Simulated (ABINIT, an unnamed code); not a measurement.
# BN (P6_3/mmc): elastic constants by linear response, part 2 of 4

How stiff is BN (P6_3/mmc), and how do its ions respond?

ABINIT 10.8.3; DFT LDA, scalar-relativistic, plane waves, PseudoDojo norm-conserving pseudopotentials.

So far. Step 3 (Relaxation): The volume changes by -2.9 % in this run and stands -2.9 % from the first cell. The relaxed cell has a = 2.489, c = 6.488 Å (conventional setting).

The database entry behind the starting cell differs from later determinations by our own check (about 0.3 % short, minor phase), so it need not match the best structure at ambient conditions.

## Step 6: Linear response at Γ

The derivative of the wavefunctions by k comes first, since the response to a field is built on it; then the field and the displacements that symmetry doesn't supply are solved at q = 0. Strain perturbations add the elastic tensor; with an inversion centre the piezoelectric one vanishes.

It reads the wavefunctions written in step 4.

Contents of dfpt_gamma.abi:

```
ndtset 2

# common to the responses
getwfk_filepath "gso_WFK"
kptopt 2
nqpt 1
qpt 0.0 0.0 0.0
asr 0
chneut 0

# d/dk
rfelfd1 2
rfdir1 1 1 1
iscf1 -3
tolwfr1 1.0d-20

# displacements, field, strain
rfphon2 1
rfatpol2 1 4
rfdir2 1 1 1
rfelfd2 3
getddk2 1
rfstrs2 3
tolvrs2 1.0d-10
prtwf2 0

# basis, mesh and filling
ecut 44.0
ecutsm 3.0
ngkpt 9 9 4
nshiftk 1
shiftk 0.0 0.0 0.5
istwfk *1
occopt 1
nband 8
nstep 100
diemac 9.0
prtebands 0
prtgsr 0
useylm 1

# cell and atoms
acell 4.703802864 4.703802864 12.26062513
rprim 
    1.0 0.0 0.0
    -0.5 0.8660254038 0.0
    0.0 0.0 1.0
ntypat 2
znucl 5 7
natom 4
typat 1 1 2 2
xred 
    1/3 2/3 0.25
    2/3 1/3 0.75
    1/3 2/3 0.75
    2/3 1/3 0.25
pp_dirpath "./pseudo"
pseudos "B.upf, N.upf"
```

Run with:

```
OMP_NUM_THREADS=1 mpirun -n 4 abinit dfpt_gamma.abi > dfpt_gamma.log
```

Numbers of over 12 decimals in the logs are rounded to 6 here.

dfpt_gamma.abo, the main output file:

```text
[banners, grids, parts of the stress and lines that vanish by symmetry left out]
- input  file    -> dfpt_gamma.abi
- output file    -> dfpt_gamma.abo
- root for input  files -> dfpt_gammai
[...]
DATASET    1 : space group P6_3/m m c (#194); Bravais hP (primitive hexag.)
[...]
nfft =       67500          nkpt =         162
[...]
DATASET    2 : space group P6_3/m m c (#194); Bravais hP (primitive hexag.)
[...]
nfft =       67500          nkpt =         162
[...]
== DATASET  1 ==================================================================
[...]
cutoff_energies: {ecut:  44.0, pawecutdg:  -1.0, }
[...]
-  7.00000   5.00000  180309                  znucl, zion, pspdat
[...]
Perturbation : derivative vs k along direction   1
[...]
-ETOT  1  -38.942358509455     -3.894E+01 1.439E+00 0.000E+00
 ETOT  2  -39.045752874154     -1.034E-01 1.105E-02 0.000E+00
 ETOT  3  -39.046569016310     -8.161E-04 1.918E-04 0.000E+00
 ETOT  4  -39.046582631800     -1.362E-05 4.262E-06 0.000E+00
 ETOT  5  -39.046582950514     -3.187E-07 1.724E-07 0.000E+00
[...]
At SCF step   15   max residual=  9.94E-21 < tolwfr=  1.00E-20 =>converged.
[...]
Perturbation : derivative vs k along direction   2
[...]
-ETOT  1  -38.943293568593     -3.894E+01 1.439E+00 0.000E+00
[...]
At SCF step   15   max residual=  9.94E-21 < tolwfr=  1.00E-20 =>converged.
[...]
Perturbation : derivative vs k along direction   3
[...]
-ETOT  1  -4.266933     -4.267E+00 2.439E-02 0.000E+00
[...]
At SCF step   15   max residual=  9.99E-21 < tolwfr=  1.00E-20 =>converged.
[...]
1        1       1.4523008318    0.0000000000
     1        2      -0.5030917657    0.0000000000
     1        3       0.0000000000    0.0000000000
     2        1      -0.5030917657    0.0000000000
     2        2       0.8713804991   -0.0000000000
     2        3       0.0000000000    0.0000000000
     3        1       0.0000000000    0.0000000000
     3        2       0.0000000000    0.0000000000
     3        3       0.6573740535    0.0000000000
[...]
== DATASET  2 ==================================================================
[...]
cutoff_energies: {ecut:  44.0, pawecutdg:  -1.0, }
[...]
Perturbation : displacement of atom   1   along direction   1
[...]
-ETOT  1   10.398992654309     -1.509E+02 3.088E-01 1.309E+03
[...]
At SCF step    9       vres2   =  2.98E-11 < tolvrs=  1.00E-10 =>converged.
[...]
Perturbation : displacement of atom   1   along direction   3
[...]
-ETOT  1   23.335809934056     -7.850E+02 1.222E+00 3.111E+03
[...]
At SCF step   10       vres2   =  4.60E-11 < tolvrs=  1.00E-10 =>converged.
[...]
Perturbation : displacement of atom   3   along direction   1
[...]
-ETOT  1   11.896951993292     -8.218E+02 1.301E+00 3.381E+03
[...]
At SCF step    9       vres2   =  5.14E-11 < tolvrs=  1.00E-10 =>converged.
[...]
Perturbation : displacement of atom   3   along direction   3
[...]
-ETOT  1   39.409726024147     -5.837E+03 7.104E+00 2.084E+05
[...]
At SCF step   11       vres2   =  4.03E-12 < tolvrs=  1.00E-10 =>converged.
[...]
Perturbation : homogeneous electric field along direction   1
[...]
-ETOT  1  -168.58719733125     -1.686E+02 3.813E+00 7.169E+03
[...]
Perturbation : homogeneous electric field along direction   3
[...]
-ETOT  1  -7.762319     -7.762E+00 3.869E-01 7.258E+03
[...]
-ETOT  1   11.173900053575     -2.340E+01 1.450E+01 7.556E+03
[...]
-ETOT  1   11.215176663053     -2.336E+01 8.840E+00 7.596E+03
[...]
-ETOT  1   12.004929634485     -2.719E+01 1.421E+00 4.891E+04
[...]
-ETOT  1  0.183731     -1.580E+01 4.386E-01 3.246E+02
[...]
-ETOT  1  0.181256     -1.580E+01 2.924E-01 3.239E+02
[...]
At SCF step    9       vres2   =  2.30E-11 < tolvrs=  1.00E-10 =>converged.
[...]
-ETOT  1   3.910450     -1.541E+01 5.589E-01 2.657E+03
[...]
ETOT  8   3.141607     -1.934E-11 1.306E-11 2.091E-10
 ETOT  9   3.141607     -5.826E-13 1.159E-13 2.034E-11
 At SCF step    9       vres2   =  2.03E-11 < tolvrs=  1.00E-10 =>converged.
[...]
Dielectric tensor, in cartesian coordinates,
[...]
1    6   1    6         4.8431594933        -0.0000000000
   1    6   2    6        -0.0000000000        -0.0000000000
   1    6   3    6        -0.0000000000        -0.0000000000
   2    6   1    6        -0.0000000000        -0.0000000000
   2    6   2    6         4.8431594934        -0.0000000000
   2    6   3    6        -0.0000000000        -0.0000000000
   3    6   1    6        -0.0000000000        -0.0000000000
   3    6   2    6        -0.0000000000        -0.0000000000
   3    6   3    6         2.8422085109        -0.0000000000
  Effective charges, in cartesian coordinates,
[...]
1    1   1    6         2.6972025407         0.0000000000
   2    1   1    6         0.0000000000         0.0000000000
   3    1   1    6         0.0000000000         0.0000000000
   1    2   1    6         2.6972025407         0.0000000000
   2    2   1    6         0.0000000000         0.0000000000
[...]
Effective charges, in cartesian coordinates,
[...]
Rigid-atom elastic tensor , in cartesian coordinates,
[...]
2    4   2    7        -0.2693022425         0.0000000000
   2    4   3    7         0.0000000000         0.0000000000
   2    4   1    8        -0.0000000657         0.0000000000
   2    4   2    8         0.0000000048         0.0000000000
   2    4   3    8        -0.0000000003         0.0000000000
   3    4   1    7        -0.0000000720         0.0000000000
[...]
Rigid-atom proper piezoelectric tensor, in cartesian coordinates,
[...]
3    6   2    8         0.0000000000         0.0000000000
   3    6   3    8         0.0000000000         0.0000000000
  Phonon wavevector (reduced coordinates) :  0.00000  0.00000  0.00000
 Phonon energies in Hartree :
[...]
Phonon frequencies in cm-1    :
- -9.238074E-02  7.433151E-01  7.433155E-01  5.025986E+01  5.025986E+01
-  1.132065E+02  7.565268E+02  8.173423E+02  1.385809E+03  1.385809E+03
-  1.385848E+03  1.385848E+03
  Phonon at Gamma, with non-analyticity in the
[...]
Phonon energies in Hartree :
[...]
Phonon frequencies in cm-1    :
- -9.238074E-02  7.433151E-01  7.435573E-01  5.025986E+01  5.025986E+01
-  1.132065E+02  7.565268E+02  8.173423E+02  1.385809E+03  1.385809E+03
-  1.385848E+03  1.617571E+03
  Phonon at Gamma, with non-analyticity in the
[...]
Phonon energies in Hartree :
[...]
Phonon frequencies in cm-1    :
- -9.238075E-02  7.433155E-01  7.435570E-01  5.025986E+01  5.025986E+01
-  1.132065E+02  7.565268E+02  8.173423E+02  1.385809E+03  1.385809E+03
-  1.385848E+03  1.617571E+03
  Phonon at Gamma, with non-analyticity in the
[...]
Phonon energies in Hartree :
[...]
Phonon frequencies in cm-1    :
- -9.167184E-02  7.433151E-01  7.433155E-01  5.025986E+01  5.025986E+01
-  1.132065E+02  8.173423E+02  8.252494E+02  1.385809E+03  1.385809E+03
-  1.385848E+03  1.385848E+03
[...]
fcart2     0.0000000000E+00  0.0000000000E+00  0.0000000000E+00
           strten2     0.0000000000E+00  0.0000000000E+00  0.0000000000E+00
================================================================================
```

This step gave:

| Item | Value |
| --- | --- |
| miss of the charge sum rule | 2.92e-4 e |
| largest acoustic frequency at the zone centre before the sum rule | 0.74 cm⁻¹ |
| highest optical zone-centre mode (no LO-TO term) | 1386 cm⁻¹ |
| lowest optical zone-centre mode | 50.26 cm⁻¹ |
| mean high-frequency dielectric constant | 4.176 |
| largest Born charge in size (third of the trace) | 2.070 e |

Born charge (rows field, columns displacement), before the sum rule (e), principal values of the symmetric part by kind of site:

| atom | atoms with these values | low | middle | high | mean |
| --- | --- | --- | --- | --- | --- |
| B1 | 2 | 0.82 | 2.70 | 2.70 | 2.07 |
| N3 | 2 | -2.70 | -2.70 | -0.82 | -2.07 |

In full for N3:

```
-2.70  0.00  0.00
 0.00 -2.70  0.00
 0.00  0.00 -0.82
```

High-frequency dielectric tensor:

```
4.84 0.00 0.00
0.00 4.84 0.00
0.00 0.00 2.84
```

The acoustic modes at Γ come out as far as 0.7 cm⁻¹ from zero, where they should vanish, a small numerical error; the Born charges miss their sum rule by 2.9e-4 e, which is good.

## Step 7: Zone-centre analysis

anaddb reads the merged derivatives, imposes the acoustic sum rule and charge neutrality, and adds the LO-TO term along chosen directions. Relaxed-ion constants follow from the clamped ones, the internal strain and the force constants.

Contents of anaddb.abi:

```
ddb_filepath "gamma_DDB"
output_file "anaddb.abo"
outdata_prefix "anaddb"
asr 1
chneut 1
enunit 2
eivec 1
nph1l 1
qph1l 0.0 0.0 0.0 1.0
dieflag 3
nph2l 3
qph2l 
    1.0 0.0 0.0 0.0
    0.0 0.0 1.0 0.0
    1.0 1.0 1.0 0.0
elaflag 3
instrflag 1
```

Contents of mrgddb.in:

```
gamma_DDB
merged
2
dfpt_gammao_DS2_DDB
gso_DDB
```

Run with:

```
mrgddb < mrgddb.in > mrgddb.log
OMP_NUM_THREADS=1 anaddb anaddb.abi > anaddb.log
```

anaddb.abo, the main output file:

```text
[banners, grids, parts of the stress and lines that vanish by symmetry left out]
-outvars_anaddb: echo values of input variables ----------------------

 Flags :
[...]
Dielectric Tensor and Effective Charges
[...]
Effective charge tensors after
[...]
Phonon wavevector (reduced coordinates) :  0.00000  0.00000  0.00000
 Phonon energies in Hartree :
[...]
Phonon energies in meV     :
-  0.000000E+00  0.000000E+00  0.000000E+00  6.230748E+00  6.230748E+00
-  1.403582E+01  9.379737E+01  1.013375E+02  1.718184E+02  1.718184E+02
-  1.718232E+02  1.718232E+02
 Phonon frequencies in cm-1    :
-  0.000000E+00  0.000000E+00  0.000000E+00  5.025437E+01  5.025437E+01
-  1.132065E+02  7.565268E+02  8.173423E+02  1.385809E+03  1.385809E+03
-  1.385847E+03  1.385847E+03
 Phonon frequencies in Thz     :
-  0.000000E+00  0.000000E+00  0.000000E+00  1.506588E+00  1.506588E+00
-  3.393847E+00  2.268010E+01  2.450331E+01  4.154551E+01  4.154551E+01
-  4.154666E+01  4.154666E+01
 Phonon energies in Kelvin  :
-  0.000000E+00  0.000000E+00  0.000000E+00  7.230483E+01  7.230483E+01
-  1.628790E+02  1.088473E+03  1.175973E+03  1.993870E+03  1.993870E+03
-  1.993925E+03  1.993925E+03
[...]
-  1  0.00000000E+00  9.00605830E-07  3.32448075E-03
-     0.00000000E+00  0.00000000E+00  0.00000000E+00
-  2  0.00000000E+00  9.00605830E-07  3.32448075E-03
-     0.00000000E+00  0.00000000E+00  0.00000000E+00
-  3  0.00000000E+00  9.00605825E-07  3.32448071E-03
-     0.00000000E+00  0.00000000E+00  0.00000000E+00
-  4  0.00000000E+00  9.00605825E-07  3.32448071E-03
-     0.00000000E+00  0.00000000E+00  0.00000000E+00
[...]
-  1  4.68829867E-07 -3.32448071E-03  9.00600649E-07
-     0.00000000E+00  0.00000000E+00  0.00000000E+00
-  2  4.68829867E-07 -3.32448071E-03  9.00600649E-07
-     0.00000000E+00  0.00000000E+00  0.00000000E+00
-  3  4.68829865E-07 -3.32448069E-03  9.00600638E-07
-     0.00000000E+00  0.00000000E+00  0.00000000E+00
-  4  4.68829864E-07 -3.32448069E-03  9.00600638E-07
-     0.00000000E+00  0.00000000E+00  0.00000000E+00
[...]
-  1  3.32448083E-03  4.68819909E-07  0.00000000E+00
-     0.00000000E+00  0.00000000E+00  0.00000000E+00
-  2  3.32448083E-03  4.68819909E-07  0.00000000E+00
-     0.00000000E+00  0.00000000E+00  0.00000000E+00
-  3  3.32448081E-03  4.68819906E-07  0.00000000E+00
-     0.00000000E+00  0.00000000E+00  0.00000000E+00
-  4  3.32448081E-03  4.68819906E-07  0.00000000E+00
-     0.00000000E+00  0.00000000E+00  0.00000000E+00
[...]
-  1  2.23865400E-07  3.32694711E-03  0.00000000E+00
-     0.00000000E+00  0.00000000E+00  0.00000000E+00
-  2 -2.23865400E-07 -3.32694711E-03  0.00000000E+00
-     0.00000000E+00  0.00000000E+00  0.00000000E+00
[...]
-     1          0.000000     0.000000     0.000000     0.000000
-     2          0.000000    -0.000000     0.000000     0.000000
-     3          0.000000     0.000000    -0.000000     0.000000
-     4         -0.000000    -0.000000     0.000000     0.000000
-     5          0.000000    -0.000000     0.000000     0.000000
[...]
-     9          0.000000    -0.000000    -0.000000     0.000000
[...]
-   1     Real    0.0000E+00  0.0000E+00  0.0000E+00  0.0000E+00  0.0000E+00  0.0000E+00  0.0000E+00
[...]
-   2     Real    0.0000E+00  0.0000E+00  0.0000E+00  0.0000E+00  0.0000E+00  0.0000E+00  0.0000E+00
[...]
-   3     Real    0.0000E+00  0.0000E+00  0.0000E+00  0.0000E+00  0.0000E+00  0.0000E+00  0.0000E+00
[...]
-   4     Real    0.0000E+00  0.0000E+00  0.0000E+00  0.0000E+00  0.0000E+00  0.0000E+00  0.0000E+00
[...]
-   5     Real    0.0000E+00  0.0000E+00  0.0000E+00  0.0000E+00  0.0000E+00  0.0000E+00  0.0000E+00
[...]
-   9     Real    0.0000E+00  0.0000E+00  0.0000E+00  0.0000E+00  0.0000E+00  0.0000E+00  0.0000E+00
[...]
-  10     Real    0.0000E+00  0.0000E+00  0.0000E+00  0.0000E+00  0.0000E+00  0.0000E+00  0.0000E+00
[...]
-  11     Real    0.0000E+00  1.3082E-03  0.0000E+00  7.0532E-10  0.0000E+00  0.0000E+00  1.3082E-03
[...]
-  12     Real    1.3082E-03  0.0000E+00  0.0000E+00 -7.0532E-10  0.0000E+00  0.0000E+00  1.3082E-03
[...]
Phonon at Gamma, with non-analyticity in the
[...]
Phonon energies in Hartree :
[...]
Phonon energies in meV     :
[...]
-  1.718232E+02  2.005534E+02
 Phonon frequencies in cm-1    :
[...]
-  1.385847E+03  1.617572E+03
 Phonon frequencies in Thz     :
[...]
-  4.154666E+01  4.849359E+01
 Phonon energies in Kelvin  :
[...]
-  1.993925E+03  2.327325E+03
[...]
Phonon at Gamma, with non-analyticity in the
[...]
Phonon energies in Hartree :
[...]
Phonon energies in meV     :
[...]
-  1.718232E+02  1.718232E+02
 Phonon frequencies in cm-1    :
[...]
-  1.385847E+03  1.385847E+03
 Phonon frequencies in Thz     :
[...]
-  4.154666E+01  4.154666E+01
 Phonon energies in Kelvin  :
[...]
-  1.993925E+03  1.993925E+03
[...]
-  4  3.37849371E-07 -5.91969179E-07 -3.32448077E-03
-     0.00000000E+00  0.00000000E+00  0.00000000E+00
[...]
-  1  1.34166255E-06  3.32448054E-03 -5.91832793E-07
-     0.00000000E+00  0.00000000E+00  0.00000000E+00
-  2  1.34166255E-06  3.32448054E-03 -5.91832793E-07
-     0.00000000E+00  0.00000000E+00  0.00000000E+00
-  3  1.34166254E-06  3.32448052E-03 -5.91832787E-07
-     0.00000000E+00  0.00000000E+00  0.00000000E+00
-  4  1.34166254E-06  3.32448052E-03 -5.91832787E-07
-     0.00000000E+00  0.00000000E+00  0.00000000E+00
[...]
-  1  3.32448058E-03 -1.34160238E-06  3.38088243E-07
-     0.00000000E+00  0.00000000E+00  0.00000000E+00
[...]
Phonon at Gamma, with non-analyticity in the
[...]
Phonon energies in Hartree :
[...]
Phonon energies in meV     :
-  0.000000E+00  0.000000E+00  0.000000E+00  6.230748E+00  6.230748E+00
-  1.403582E+01  9.522539E+01  1.013375E+02  1.718184E+02  1.718184E+02
-  1.718232E+02  1.946889E+02
 Phonon frequencies in cm-1    :
-  0.000000E+00  0.000000E+00  0.000000E+00  5.025437E+01  5.025437E+01
-  1.132065E+02  7.680446E+02  8.173423E+02  1.385809E+03  1.385809E+03
-  1.385847E+03  1.570272E+03
 Phonon frequencies in Thz     :
-  0.000000E+00  0.000000E+00  0.000000E+00  1.506588E+00  1.506588E+00
-  3.393847E+00  2.302540E+01  2.450331E+01  4.154551E+01  4.154551E+01
-  4.154666E+01  4.707556E+01
 Phonon energies in Kelvin  :
-  0.000000E+00  0.000000E+00  0.000000E+00  7.230483E+01  7.230483E+01
-  1.628790E+02  1.105045E+03  1.175973E+03  1.993870E+03  1.993870E+03
-  1.993925E+03  2.259271E+03
[...]
-  3 -2.06525290E-03  2.06525290E-03  0.00000000E+00
-     0.00000000E+00  0.00000000E+00  0.00000000E+00
-  4 -2.06525290E-03  2.06525290E-03  0.00000000E+00
-     0.00000000E+00  0.00000000E+00  0.00000000E+00
[...]
Direction                     Dielectric constant
[...]
Elastic Tensor (clamped ion) (unit:10^2GP):
[...]
Elastic Tensor (relaxed ion) (unit:10^2GP):
[...]
0.0000000  -0.0000000   0.0000000  -0.0000000  18.1466583  -0.0000016
   0.0000000  -0.0000000   0.0000000   0.0000000  -0.0000016   0.2843793
-
```

This step gave:

```
lowest optical zone-centre mode      : 50.25 cm⁻¹
mean static dielectric constant      : 5.526
highest mode moved by the LO-TO term : 1618 cm⁻¹
```

No LO-TO term; unit eigenvectors of the mass-weighted matrix, from anaddb's displacements. The modes at Γ (shares of kinetic energy by element, %):

| mode | frequency (cm⁻¹) | B % | N % |
| --- | --- | --- | --- |
| 1 | 0.0 | 44 | 56 |
| 2 | 0.0 | 44 | 56 |
| 3 | 0.0 | 44 | 56 |
| 4 | 50.3 | 44 | 56 |
| 5 | 50.3 | 44 | 56 |
| 6 | 113.2 | 44 | 56 |
| 7 | 756.5 | 56 | 44 |
| 8 | 817.3 | 56 | 44 |
| 9 | 1385.8 | 56 | 44 |
| 10 | 1385.8 | 56 | 44 |
| 11 | 1385.8 | 56 | 44 |
| 12 | 1385.8 | 56 | 44 |

Displacements in mode 5 (50.3 cm⁻¹), the largest set to 1:
```
B1   1.00  0.00  0.00
B2  -1.00  0.00  0.00
N3  -1.00  0.00  0.00
N4   1.00  0.00  0.00
```

Displacements in mode 10 (1385.8 cm⁻¹), the largest set to 1:
```
B1   1.00  0.00  0.00
B2  -1.00  0.00  0.00
N3   0.77  0.00  0.00
N4  -0.77  0.00  0.00
```

Static dielectric tensor (ions relaxed, fixed cell):

```
6.60 0.00 0.00
0.00 6.60 0.00
0.00 0.00 3.38
```

C, clamped ions (GPa):

```
959.1 172.2   2.4   0.0   0.0   0.0
172.2 959.1   2.4   0.0   0.0   0.0
  2.4   2.4  28.3   0.0   0.0   0.0
  0.0   0.0   0.0   5.5   0.0   0.0
  0.0   0.0   0.0   0.0   5.5   0.0
  0.0   0.0   0.0   0.0   0.0 393.4
```

C, relaxed ions (GPa):

```
917.3 214.0   2.4   0.0   0.0   0.0
214.0 917.3   2.4   0.0   0.0   0.0
  2.4   2.4  28.3   0.0   0.0   0.0
  0.0   0.0   0.0   5.5   0.0   0.0
  0.0   0.0   0.0   0.0   5.5   0.0
  0.0   0.0   0.0   0.0   0.0 351.6
```

The rule moves no optical mode by more than 0.1 cm⁻¹.

(Continued in part 3 of 4.)

[Host names and launcher messages were left out of these logs when they were recorded.]

[Logs are printed without paths, hosts, clocks, repeated set-up lines and the standing remarks that a program may print on its own settings, such as how far it seeks lower states.]

[Hosts, paths, dates, database ids (printed as entryN), source tags and the programs' standing remarks are cut or masked in the printed files.]
